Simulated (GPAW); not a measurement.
Computed results, one entry a study.

## Mg2Si (Fm-3m): one start, several treatments of the self-energy

The structure is cubic, space group Fm-3m (No. 225). The conventional cell has a = 6.350 Å, b = 6.350 Å, c = 6.350 Å, α = 90.00°, β = 90.00°, γ = 90.00°. Nearest to Mg lie 4 Si at 2.75 Å. Nearest to Si lie 8 Mg at 2.75 Å. Farther neighbours are not listed.

| Quantity | Value |
| --- | --- |
| method | DFT, PBE, plane waves, PAW (and 3 further levels or steps) |
| program | GPAW 26.7.0 |
| settings of one run | cutoff 450 eV, GPAW PAW setups 1.2.1 data release, 4×4×4 k-mesh, nbands 765 |
| cost | 5 runs, 8.9 min in all on 8 MPI ranks of Intel Xeon Platinum 8259CL at 2.50GHz (Skylake/Cascade Lake), shared host (the runs of this entry) |
| notes | The cell and positions come from the Crystallography Open Database and are kept as given unless a step says otherwise. Bands and cutoff are finite, so the gap is not at the basis limit. The miss can reach some tenths of an eV and take either sign; the mesh is an error of its own. The 4×4×4 mesh is coarse for this cell, which bears on the long-range parts of exchange and screening. |
| G0W0, Godby-Needs plasmon pole | 0.615 eV |
| one-shot HSE06 | 0.666 eV |
| one-shot Hartree-Fock | 4.690 eV |
| G0W0, full frequency, Hilbert transform | 0.649 eV |
| known limits | not at the basis limit; coarse k mesh |

One-shot HSE06: +0.052 eV against G0W0, Godby-Needs plasmon pole. One-shot Hartree-Fock: +4.075 eV against G0W0, Godby-Needs plasmon pole.

[Runs of the session that timed out or met a known fault of the program may be left out.]

[Hosts, paths, dates, database ids (printed as entryN), source tags and the programs' standing remarks are cut or masked in the printed files.]
